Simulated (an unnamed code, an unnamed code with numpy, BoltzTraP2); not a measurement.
## SiC (Moissanite 3C): polar coupling, polarons and model mobilities

Estimate the carrier mobilities of SiC (Moissanite 3C) from masses, dielectric constants, phonons and deformation potentials.

Program: the unnamed code. Level of theory: DFT LDA, scalar-relativistic, plane waves, PAW. Results are calculated unless marked as measured.

**What experiment says.**

For SiC, cubic 3C zincblende (literature value), “Insight into the structural, elastic and electronic properties of a new orthorhombic 6O-SiC polytype” (2020, pmc:7200658) quotes earlier work: band gap (indirect gap) 2.4 eV [literature value; measurement temperature and method not stated].

“Infrared properties of SiC particles” (1999, arxiv:astro-ph/9903031) quotes from earlier work for SiC, 3C (beta, cubic zinc blende) (literature average; scatter up to 0.2): ε∞ (high-frequency dielectric constant) 6.49 [average of published experimental values; polytype label garbled in the row, 3C inferred …].

For SiC, 3C zinc blende (undoped polycrystalline, with stacking faults), “Role of Spin, Phonon and Plasmon Dynamics on Ferromagnetism in Cr doped 3C-SiC” (2018, arxiv:1810.03146) gives, by Raman scattering, 488 nm: Raman mode (TO at Gamma) 796 cm⁻¹ [overlaps with a disorder-induced band at 789 cm-1; sample has stacking faults …].

For SiC, 3C (zinc blende) (high-purity CVD 3C-SiC wafer, 292 K), “Optical properties of silicon carbide for astrophysical applications I. New laboratory infrared reflectance spectra and optical constants” (2008, arxiv:0803.1210) gives, by FTIR reflectance, classical dispersion analysis: infrared mode (TO at Gamma) about 797.5 cm⁻¹ [TO position from reflectance band and dispersion fit; imperfect surface polish].

## 1. Starting point

It takes space group F-43m (No. 216, cubic). The conventional cell has a = 4.358 Å, b = 4.358 Å, c = 4.358 Å, α = 90.00°, β = 90.00°, γ = 90.00°. Si has 4 C at 1.89 Å nearest. Nearest to C lie 4 Si at 1.89 Å. Farther neighbours are not listed.

## 2. The cell as tabulated

The cell keeps its given size, so that the results do not carry the functional's error in volume. Symmetry or small forces leave the ions in place.

Contents of input.yaml:

```yaml
crystal:
  lattice:
    - [0.0, 2.179, 2.179]
    - [2.179, 0.0, 2.179]
    - [2.179, 2.179, 0.0]
  atoms:
    - { symbol: Si, position: [0.0, 0.0, 0.0] }
    - { symbol: C, position: [0.75, 0.75, 0.75] }
kpoints:
  mp_grid: { grid: [10, 10, 10] }
hamiltonian:
  xc: lda
scf:
  occupations: { method: gaussian, width: 0.02 }
output:
  forces: true
  stress: true
  eigenvalues: true
  populations: true
```

Command:

```bash
$ dft run input.yaml --threads 4 --pin off --max-ram 9216MiB --backend cpu --events-out ev --progress --plain --runs-dir out
```

Numbers of over 12 decimals in the logs are rounded to 6 here.

The program printed:

```text
Engine: dft, aarch64-unknown-linux-gnu
Pseudopotentials: kind: paw
Pseudopotential: Si, paw, valence charge 4, recommended cutoff 420 eV (normal), Si.paw
Pseudopotential: C, paw, valence charge 4, recommended cutoff 420 eV (normal), C.paw
Functional definition: SPW92
  exchange = slater_x
  correlation = pw_c
Crystal: 2 atoms, lattice volume = 20.692 Å³
Basis set: ecut = 420 eV, 411 PW (Γ)
[...]
k-point 1: bands = ["-5.8787", "8.2459", "9.1096", "9.1096", "15.7288", "16.6851", "16.6851", "16.7355"]
  k-point 2: bands = ["-5.2987", "6.1356", "8.8015", "8.8015", "15.3977", "17.0450", "17.0450", "17.9331"]
  k-point 46: bands = ["-0.7549", "2.0945", "4.4221", "4.6509", "13.8663", "17.1709", "19.1833", "20.2908"]
--- Löwdin populations: 2 sites ---
  site symbol       q [e]
     0     Si      2.9707
     1      C      4.9535
  spilling = 0.009477 (of n_electrons = 8.000000)
[key lines of the parts left out:]
SCF converged after 6 iterations
Free energy (F): -852.194827 eV
Fermi energy:    9.902578 eV
P = ⅓ Tr σ = -4.4241 GPa (-44.241 kbar)
```

Elapsed: 0.6 s, on 4 threads of Arm Neoverse V1, shared host; peak memory 0.27 GiB.

Numbers from this step:

```yaml
free_energy: -852.1948 eV
pressure: -4.424 GPa
energy_per_atom: -426.0974 eV
volume_per_atom: 10.35 Å³
vbm_k: 0, 0, 0
cbm_k: 0, -0.5, -0.5
gap_on_the_ground_state_mesh: 1.317 eV
direct_gap_on_the_ground_state_mesh: 4.510 eV
```

At this level the gap is 1.32 eV on the k-mesh of the self-consistent run, which can miss the band edges.

## 3. Effective masses

Central differences along 13 directions give the curvature at each extremum. Two step lengths are used, which the caption names.

input.yaml, the sections that differ from step 2:

```yaml
scf:
  occupations: { method: gaussian, width: 0.01 }
  n_extra_bands: 8
output:
  eigenvalues: true
  eigenstates:
    kpoints:
      - [0.0, -0.5, -0.5]
      - [0.0, -0.497225611, -0.497225611]
      - [0.002774389, -0.5, -0.497225611]
      - [0.002774389, -0.497225611, -0.5]
      - [0.001961789, -0.498038211, -0.496076421]
      - [-0.001961789, -0.498038211, -0.5]
      - [0.001961789, -0.496076421, -0.498038211]
      - [-0.001961789, -0.5, -0.498038211]
      [... 98 more points cut here ...]
checkpoint:
  read: start.run
  write: ck
  compress: false
  write_wavefunctions: false
  write_every: 100000
# crystal, kpoints, hamiltonian: as in step 2
```

The program printed:

```text
[...]
Crystal: 2 atoms, lattice volume = 20.692 Å³
Basis set: ecut = 420 eV, 411 PW (Γ)
Bands: 12, of which v1, the nominal top of the filled ones, is band 4 counted from 1 (3 counted from 0)
Symmetry: 24 space group operations
[...]
k-points: 47 of 1000 (time reversal used)
[...]
Fermi energy:    9.902580 eV
[...]
--- Band table (eV; the first three rows and the last of 47) ---
  k-point 0: bands = [-6.0747, 9.2440, 9.2440, 9.2440, 15.5111, 16.4432, 16.4432, 16.4432, ... 4 higher]
  k-point 1: bands = [-5.8787, 8.2459, 9.1096, 9.1096, 15.7288, 16.6851, 16.6851, 16.7355, ... 4 higher]
  k-point 2: bands = [-5.2987, 6.1356, 8.8015, 8.8015, 15.3977, 17.0450, 17.0450, 17.9332, ... 4 higher]
  k-point 46: bands = [-0.7549, 2.0945, 4.4221, 4.6509, 13.8663, 17.1709, 19.1833, 20.2908, ... 4 higher]
[key lines of the parts left out:]
SCF converged after 2 iterations
Free energy (F): -852.194827 eV
```

Elapsed: 1.1 s, on 4 threads; peak memory 0.26 GiB; 3.4 s of CPU time.

Numbers from this step:

```
gap                             : 1.317 eV
least direct gap at the extrema : 4.51 eV
```

Principal masses from central differences at 0.008 and 0.03 1/Å; none where several bands meet, where no mass tensor could be fitted or where the gap at the point is too small for a parabola. Band extrema:

| band | point | k1 | k2 | k3 | valleys in the zone | degeneracy | E - E_VBM (eV) | direct gap there (eV) | m1 (m_e) | m2 (m_e) | m3 (m_e) | DOS mass of one valley (m_e) | conductivity mass (m_e) | non-parabolicity (1/eV) |
| --- | --- | --- | --- | --- | --- | --- | --- | --- | --- | --- | --- | --- | --- | --- |
| conduction | X | 0 | -0.5 | -0.5 | 3 | 1 | 1.317 | 4.51 | 0.223 | 0.223 | 0.658 | 0.32 | 0.286 | - |
| valence | Γ | 0 | 0 | 0 | 1 | 3 | 0 | 6.267 | - | - | - | - | - | - |

The refined gap is 1.317 eV, within a few meV of the value on the ground-state mesh. The valence top is threefold here, which spin–orbit coupling would split.

## 4. Deformation potentials

Levels of different cells share no zero. Differences between bands need none; single edges are taken against the potential at the nuclei.

This step: DFT LDA, scalar-relativistic, plane waves, PAW (unnamed code with numpy post-processing).

This step gave:

| Quantity | Value |
| --- | --- |
| bulk modulus | 212.3 GPa |
| conduction volume potential | 4.323 eV, from the electrostatic potential at the nuclei |
| valence volume potential | 3.508 eV, from the electrostatic potential at the nuclei |
| C11 | 385.5 GPa |
| C12 | 125.6 GPa |
| C44 | 243.6 GPa |
| shear deformation potential b | -2.257 eV (Bir-Pikus, valence band at Γ) |
| shear deformation potential d | -5.476 eV (Bir-Pikus, valence band at Γ) |
| Ξu of the X valleys | 9.192 eV, Herring-Vogt Xi_u of that conduction valley |
| effective acoustic potentials | 7.3, 7.78 eV, electrons and holes, as the scattering model takes them: the volume part, with a shear part where a uniaxial potential or b and d were obtained; below cubic symmetry the r.m.s. over the strain directions that were run, each counted once |
| volume deformation potential of the gap | 0.815 eV, dE_gap/dlnV |
| pressure coefficient of the gap | -3.8 meV/GPa |

Central differences at +-0.005; hydro per unit volume strain; trig: xy = yz = xz; mean over a degenerate set; potential at the nuclei: smooth potential under a Gaussian of 0.2 Å, mean over atoms; neither reference gives absolute potentials. Deformation, by row:

| strain | band | point | kx (Å⁻¹) | ky (Å⁻¹) | kz (Å⁻¹) | dE/d(strain), from the electrostatic potential at the nuclei (eV) | the same from the deepest semicore band (eV) | lowest branch less the mean (eV) | highest branch less the mean (eV) |
| --- | --- | --- | --- | --- | --- | --- | --- | --- | --- |
| hydro | conduction | X | -1.442 | 0 | 0 | 4.323 | - | - | - |
| hydro | valence | Γ | 0 | 0 | 0 | 3.508 | - | 0 | 0 |
| zz | conduction | X | -1.442 | 0 | 0 | 1.261 | - | - | - |
| zz | conduction | X | 0 | 0 | -1.442 | 10.45 | - | - | - |
| zz | valence | Γ | 0 | 0 | 0 | 3.512 | - | -4.513 | 2.257 |
| trig | conduction | X | -1.442 | 0 | 0 | 0.024 | - | - | - |
| trig | valence | Γ | 0 | 0 | 0 | 0.002 | - | -18.97 | 9.484 |

One per cent more volume, by uniform scaling, moves the gap of 1.32 eV by +8 meV.

## 5. Linear response at Γ

The response to fields and displacements at Γ gives ε∞, the Born charges and the optical modes.

This step: DFT LDA, scalar-relativistic, plane waves, PAW (unnamed code).

input.yaml, the sections that differ from step 3:

```yaml
scf:
  occupations: { method: fixed }
output:
  eigenvalues: true
phonons:
  method: dfpt
  dielectric: true
  rigid_motions: translations
# crystal, kpoints, hamiltonian: as in step 3
# checkpoint: removed
```

The program printed:

```text
[...]
Crystal: 2 atoms, lattice volume = 20.692 Å³
Basis set: ecut = 420 eV, 411 PW (Γ), exchange–correlation on 48×48×48 points (8 copies of the dense FFT grid, shifted against one another)
Bands: 8, of which v1, the nominal top of the filled ones, is band 4 counted from 1 (3 counted from 0)
Symmetry: 24 space group operations
k-points: 171 of 1000 (irreducible under 4 space group operations, time reversal used)
[...]
optical modes at Γ + LO–TO along q̂ = [1.0000, 0.0000, 0.0000]:
      ω (cm⁻¹)  modes    IR ((D/Å)²/amu)
[...]
optical modes at Γ + LO–TO along q̂ = [0.0000, 1.0000, 0.0000]:
      ω (cm⁻¹)  modes    IR ((D/Å)²/amu)
        779.52      2            40.4606
        952.18      1            20.2303
  optical modes at Γ + LO–TO along q̂ = [0.0000, 0.0000, 1.0000]:
      ω (cm⁻¹)  modes    IR ((D/Å)²/amu)
        779.52      2            40.4606
        952.18      1            20.2303
[key lines of the parts left out:]
SCF converged after 7 iterations
Free energy (F): -852.194827 eV
Fermi energy:    9.244023 eV
```

The job ended after 7.6 s (4 threads; peak memory 0.43 GiB).

This step gave:

| Item | Value |
| --- | --- |
| CBM k | -0.5, 0, -0.5 |
| Γ frequencies | 0, 0, 0, 779.5, 779.5, 779.5 cm⁻¹ (negative: imaginary), no LO-TO term |
| point group | -43m |

ε∞:

```
6.97 0.00 0.00
0.00 6.97 0.00
0.00 0.00 6.97
```

ε₀ (ions relaxed, fixed cell):

```
10.41  0.00  0.00
 0.00 10.41  0.00
 0.00  0.00 10.41
```

Born charge (rows field, columns displacement) (e), principal values of the symmetric part by kind of site:

| atom | atoms with these values | low | middle | high | mean |
| --- | --- | --- | --- | --- | --- |
| Si1 | 1 | 2.72 | 2.72 | 2.72 | 2.72 |
| C2 | 1 | -2.72 | -2.72 | -2.72 | -2.72 |

In full for C2:

```
-2.72  0.00  0.00
 0.00 -2.72  0.00
 0.00  0.00 -2.72
```

Transverse modes. Infrared lines, with heights relative to the strongest:

| position (cm⁻¹) | label | IR intensity ((D/A)^2/amu), degenerate modes summed, relative |
| --- | --- | --- |
| 780 | T2 | 100 |

No LO-TO term; unit eigenvectors of the mass-weighted matrix. Modes at Γ, with each element's share of the kinetic energy:

| mode | frequency (cm⁻¹) | symmetry | Si % | C % |
| --- | --- | --- | --- | --- |
| 1 | 0.0 | T2 | 70 | 30 |
| 2 | 0.0 | T2 | 70 | 30 |
| 3 | 0.0 | T2 | 70 | 30 |
| 4 | 779.5 | T2 | 30 | 70 |
| 5 | 779.5 | T2 | 30 | 70 |
| 6 | 779.5 | T2 | 30 | 70 |

Displacements in mode 6 (779.5 cm⁻¹), the largest set to 1:
```
Si1  0.00 -0.43  0.00
C2   0.00  1.00  0.00
```

The ions raise the dielectric constant from 6.97 to 10.4, as means over the axes. At Γ itself the modes leave out the LO-TO term; with it the longitudinal polar modes lie above their transverse partners.

## 6. Models fed with these numbers

The masses and dielectric data now enter closed formulas: Feynman's polaron for polar coupling, and, with the potentials and the stiffness, relaxation times for acoustic, polar and impurity scattering.

This step: DFT LDA, scalar-relativistic, plane waves, PAW (unnamed code with numpy post-processing).

Numbers from this step:

```
electron hydrogenic level          : 35.9 meV, effective-mass donor or acceptor, conductivity mass and static constant
electron bohr radius               : 19.3 Å
hole hydrogenic level              : 72.5 meV, effective-mass donor or acceptor, conductivity mass and static constant
hole bohr radius                   : 9.54 Å
Fröhlich estimate of the gap shift : -109.5 meV, zero-point, weak-coupling estimate
Wannier exciton binding            : 53.5, 24 meV, with eps_inf and with eps_static
```

Parabolic valleys; elastic rates added, polar scattering with in-scattering (Rode's ladder). Electrons at 300 K, model:

| n = N_ionised (cm^-3) | mobility (cm²/Vs) | \|S\| (uV/K) | conductivity (S/cm) | power factor (uW/cm K²) |
| --- | --- | --- | --- | --- |
| 1.00e15 | 3710 | 1006 | 0.594 | 0.601 |
| 1.00e16 | 3200 | 817 | 5.13 | 3.43 |
| 1.00e17 | 1960 | 639 | 31.4 | 12.8 |
| 1.00e18 | 758 | 457 | 122 | 25.4 |
| 1.00e19 | 329 | 254 | 528 | 34 |
| 1.00e20 | 179 | 88 | 2870 | 22.3 |

Parabolic valleys; elastic rates added, polar scattering with in-scattering (Rode's ladder). Holes at 300 K, model:

| n = N_ionised (cm^-3) | mobility (cm²/Vs) | \|S\| (uV/K) | conductivity (S/cm) | power factor (uW/cm K²) |
| --- | --- | --- | --- | --- |
| 1.00e15 | 305 | 1198 | 0.0489 | 0.0702 |
| 1.00e16 | 296 | 1003 | 0.475 | 0.478 |
| 1.00e17 | 261 | 814 | 4.19 | 2.77 |
| 1.00e18 | 179 | 636 | 28.7 | 11.6 |
| 1.00e19 | 91.8 | 456 | 147 | 30.6 |
| 1.00e20 | 60.6 | 248 | 972 | 59.7 |

Isotropic Froehlich model, one effective LO mode; binding, v, w, mass and radius near 0 K, while the mobility takes v and w at 300 K. Polarons, by row:

| carrier | Froehlich alpha | alpha hw (meV) | Feynman binding energy (meV) | v | w | model mass v²/w² (band masses) | radius (Å) | Hellwarth mobility at 300 K (cm²/Vs) |
| --- | --- | --- | --- | --- | --- | --- | --- | --- |
| electron | 0.287 | 33.9 | 34.2 | 2.98 | 2.91 | 1.05 | 48.2 | 1540 |
| hole | 0.64 | 75.6 | 76.6 | 3.02 | 2.86 | 1.11 | 14.4 | 318 |

300 K, model. Table of mobility by carriers; values in cm²/Vs:

| carriers (cm^-3) | electron, mobility | hole, mobility |
| --- | --- | --- |
| 1.0e15 | 3710 | 305 |
| 1.0e16 | 3200 | 296 |
| 1.0e17 | 1960 | 261 |
| 1.0e18 | 758 | 179 |
| 1.0e19 | 329 | 91.8 |
| 1.0e20 | 179 | 60.6 |

Models at n = N_ionised = 1e16 cm^-3; no intervalley or optical deformation scattering. Table of electron mobility by temperature; values in cm²/Vs:

| temperature (K) | Hellwarth polaron | acoustic | polar optical | impurity | total |
| --- | --- | --- | --- | --- | --- |
| 100 | 5.2e6 | 54800 | 5.9e7 | 13600 | 8920 |
| 150 | 79900 | 29800 | 6.4e5 | 21600 | 9190 |
| 200 | 10600 | 19400 | 66300 | 30400 | 7540 |
| 300 | 1540 | 10600 | 6560 | 49600 | 3200 |
| 400 | 617 | 6850 | 1920 | 70900 | 1350 |
| 500 | 363 | 4900 | 877 | 93700 | 702 |
| 700 | 201 | 2960 | 343 | 1.4e5 | 300 |

Models at n = N_ionised = 1e16 cm^-3; no intervalley or optical deformation scattering. Hole mobility against temperature; values in cm²/Vs:

| temperature (K) | Hellwarth polaron | acoustic | polar optical | impurity | total |
| --- | --- | --- | --- | --- | --- |
| 100 | 1.1e6 | 2160 | 1.3e7 | 11500 | 1430 |
| 150 | 16500 | 1180 | 1.4e5 | 18800 | 944 |
| 200 | 2190 | 764 | 14700 | 26900 | 638 |
| 300 | 318 | 416 | 1460 | 45000 | 296 |
| 400 | 127 | 270 | 426 | 65100 | 153 |
| 500 | 74.9 | 193 | 195 | 86900 | 90.8 |
| 700 | 41.5 | 117 | 76.2 | 1.4e5 | 44.3 |

Formulas: α = (e²/4πε₀ħ)(1/ε∞ − 1/ε₀)√(m/2ħω) with the density-of-states mass of one valley; Feynman's variational v and w at temperature (Ōsaka), with Hellwarth's mobility on the conductivity mass; acoustic rate ∝ D² kT g(E)/C; Brooks–Herring impurities; elastic rates added at each energy, and the polar term solved with its in-scattering on Rode's ladder of energies E ± ħω; hydrogenic level 13.6 eV · m/ε₀² on the conductivity mass. The relaxation-time rows were computed again from the same inputs, since a first pass had left out the in-scattering and read low.

The models took:

| Quantity | Value |
| --- | --- |
| masses from | DFT LDA, scalar-relativistic, plane waves, PAW  |
| coupling from | DFT LDA, scalar-relativistic, plane waves, PAW  |
| ε∞ | 6.974  |
| ε static | 10.41  |
| LO energy | 118.1 meV, effective (Hellwarth-Biaggio B) |
| longitudinal modulus | 476.4 GPa |
| potential reference | electrostatic potential at the nuclei  |
| electron DOS mass | 0.32 m_e, one valley and band |
| electron conductivity mass | 0.286 m_e |
| electron valleys or bands | 3  |
| electron deformation potential | 7.3 eV (0.5 at least) |
| hole DOS mass | 1.59 m_e, one valley and band |
| hole conductivity mass | 0.577 m_e |
| hole valleys or bands | 3  |
| hole deformation potential | 7.78 eV (0.5 at least) |

## 7. Results

| Property | Result |
| --- | --- |
| electron polaron | α = 0.287, binding 34.2 meV, Hellwarth mobility (polar modes) 1540 cm²/Vs at 300 K |
| hole polaron | α = 0.64, binding 76.6 meV, Hellwarth mobility (polar modes) 318 cm²/Vs at 300 K |
| electron mobility, model, 300 K, 1e17 cm⁻³ | 1960 cm²/Vs |
| hole mobility, model, 300 K, 1e17 cm⁻³ | 261 cm²/Vs |
| electron hydrogenic level | 35.9 meV, effective-mass donor or acceptor, conductivity mass and static constant |
| electron bohr radius | 19.3 Å |
| hole hydrogenic level | 72.5 meV, effective-mass donor or acceptor, conductivity mass and static constant |
| hole bohr radius | 9.54 Å |
| Fröhlich estimate of the gap shift | -109.5 meV, zero-point, weak-coupling estimate |
| Wannier exciton binding | 53.5, 24 meV, with eps_inf and with eps_static |

What this shows: The relaxation-time mobilities include in-scattering, computed again from the inputs after a first pass without it. Both carriers couple weakly to the polar modes (α under 1), and a band picture holds. The continuum model cannot tell whether a carrier traps itself on a few atoms, as holes do in many halides and oxides. Two models stand side by side: the polaron model dresses the carrier and counts polar modes alone, while the relaxation-time model keeps the bare mass and adds acoustic and impurity scattering, so their mobilities need not agree. Hellwarth's formula also reads low where kT is well under the phonon energy, by about 3kT/2ħω. For electrons at 300 K and 1e16 cm⁻³ the polar optical scattering limits the model's mobility. For holes at 300 K and 1e16 cm⁻³ the acoustic scattering limits the model's mobility. These are closed-form models on parabolic, isotropic bands, good for trends. They leave out intervalley, optical deformation and piezoelectric scattering, so where polar coupling is weak the mobilities can be several times too high, for holes up to ten times. Semilocal functionals usually give gaps that are too small, and light masses that are too light along with them. The cell is held at the given size, where this functional leaves a pressure of -4.4 GPa; gaps, masses and elastic constants belong to that cell. Without spin–orbit coupling the valence top is threefold; the coupling would split off one band and change the heavy-hole masses.

Calculation against experiment:

| quantity | measured | LDA |
| --- | --- | --- |
| band gap (least gap) (eV) | 2.4 | 1.32 (-1.08 eV) |
| ε∞ (mean of the tensor) | 6.49 | 6.97 (+7.5 %) |
| Raman mode, TO at Gamma (cm⁻¹) | 796 | 780 (-2.1 %) |
| infrared mode, TO at Gamma (cm⁻¹) | 797.5 | 780 (-2.3 %) |

Measured values from pmc:7200658 (2020), arxiv:astro-ph/9903031 (1999), arxiv:1810.03146 (2018) and arxiv:0803.1210 (2008).

Verdict: The band gap is off by -1.08 eV: a clear miss. Local and semilocal functionals usually give gaps below the measured ones. Zero-point and thermal motion shift the measured gap. The ε∞ is off by +7.5 %: fair agreement. The Raman mode is off by -2.1 %: good agreement. The infrared mode is off by -2.3 %: good agreement. The grades are ours: good and fair within 7 and 18 % for the ε∞, 3 and 7 % for the Raman mode and 3 and 7 % for the infrared mode. For Raman mode and infrared mode the calculation has a static lattice, without zero-point motion or thermal motion (measured at up to 292 K).

[Launcher and loader lines and one remark on files are left out of these logs.]

[Logs are printed without paths, hosts, clocks, repeated set-up lines and the standing remarks that a program may print on its own settings, such as how far it seeks lower states.]

[Hosts, paths, dates, database ids (printed as entryN), source tags and the programs' standing remarks are cut or masked in the printed files.]
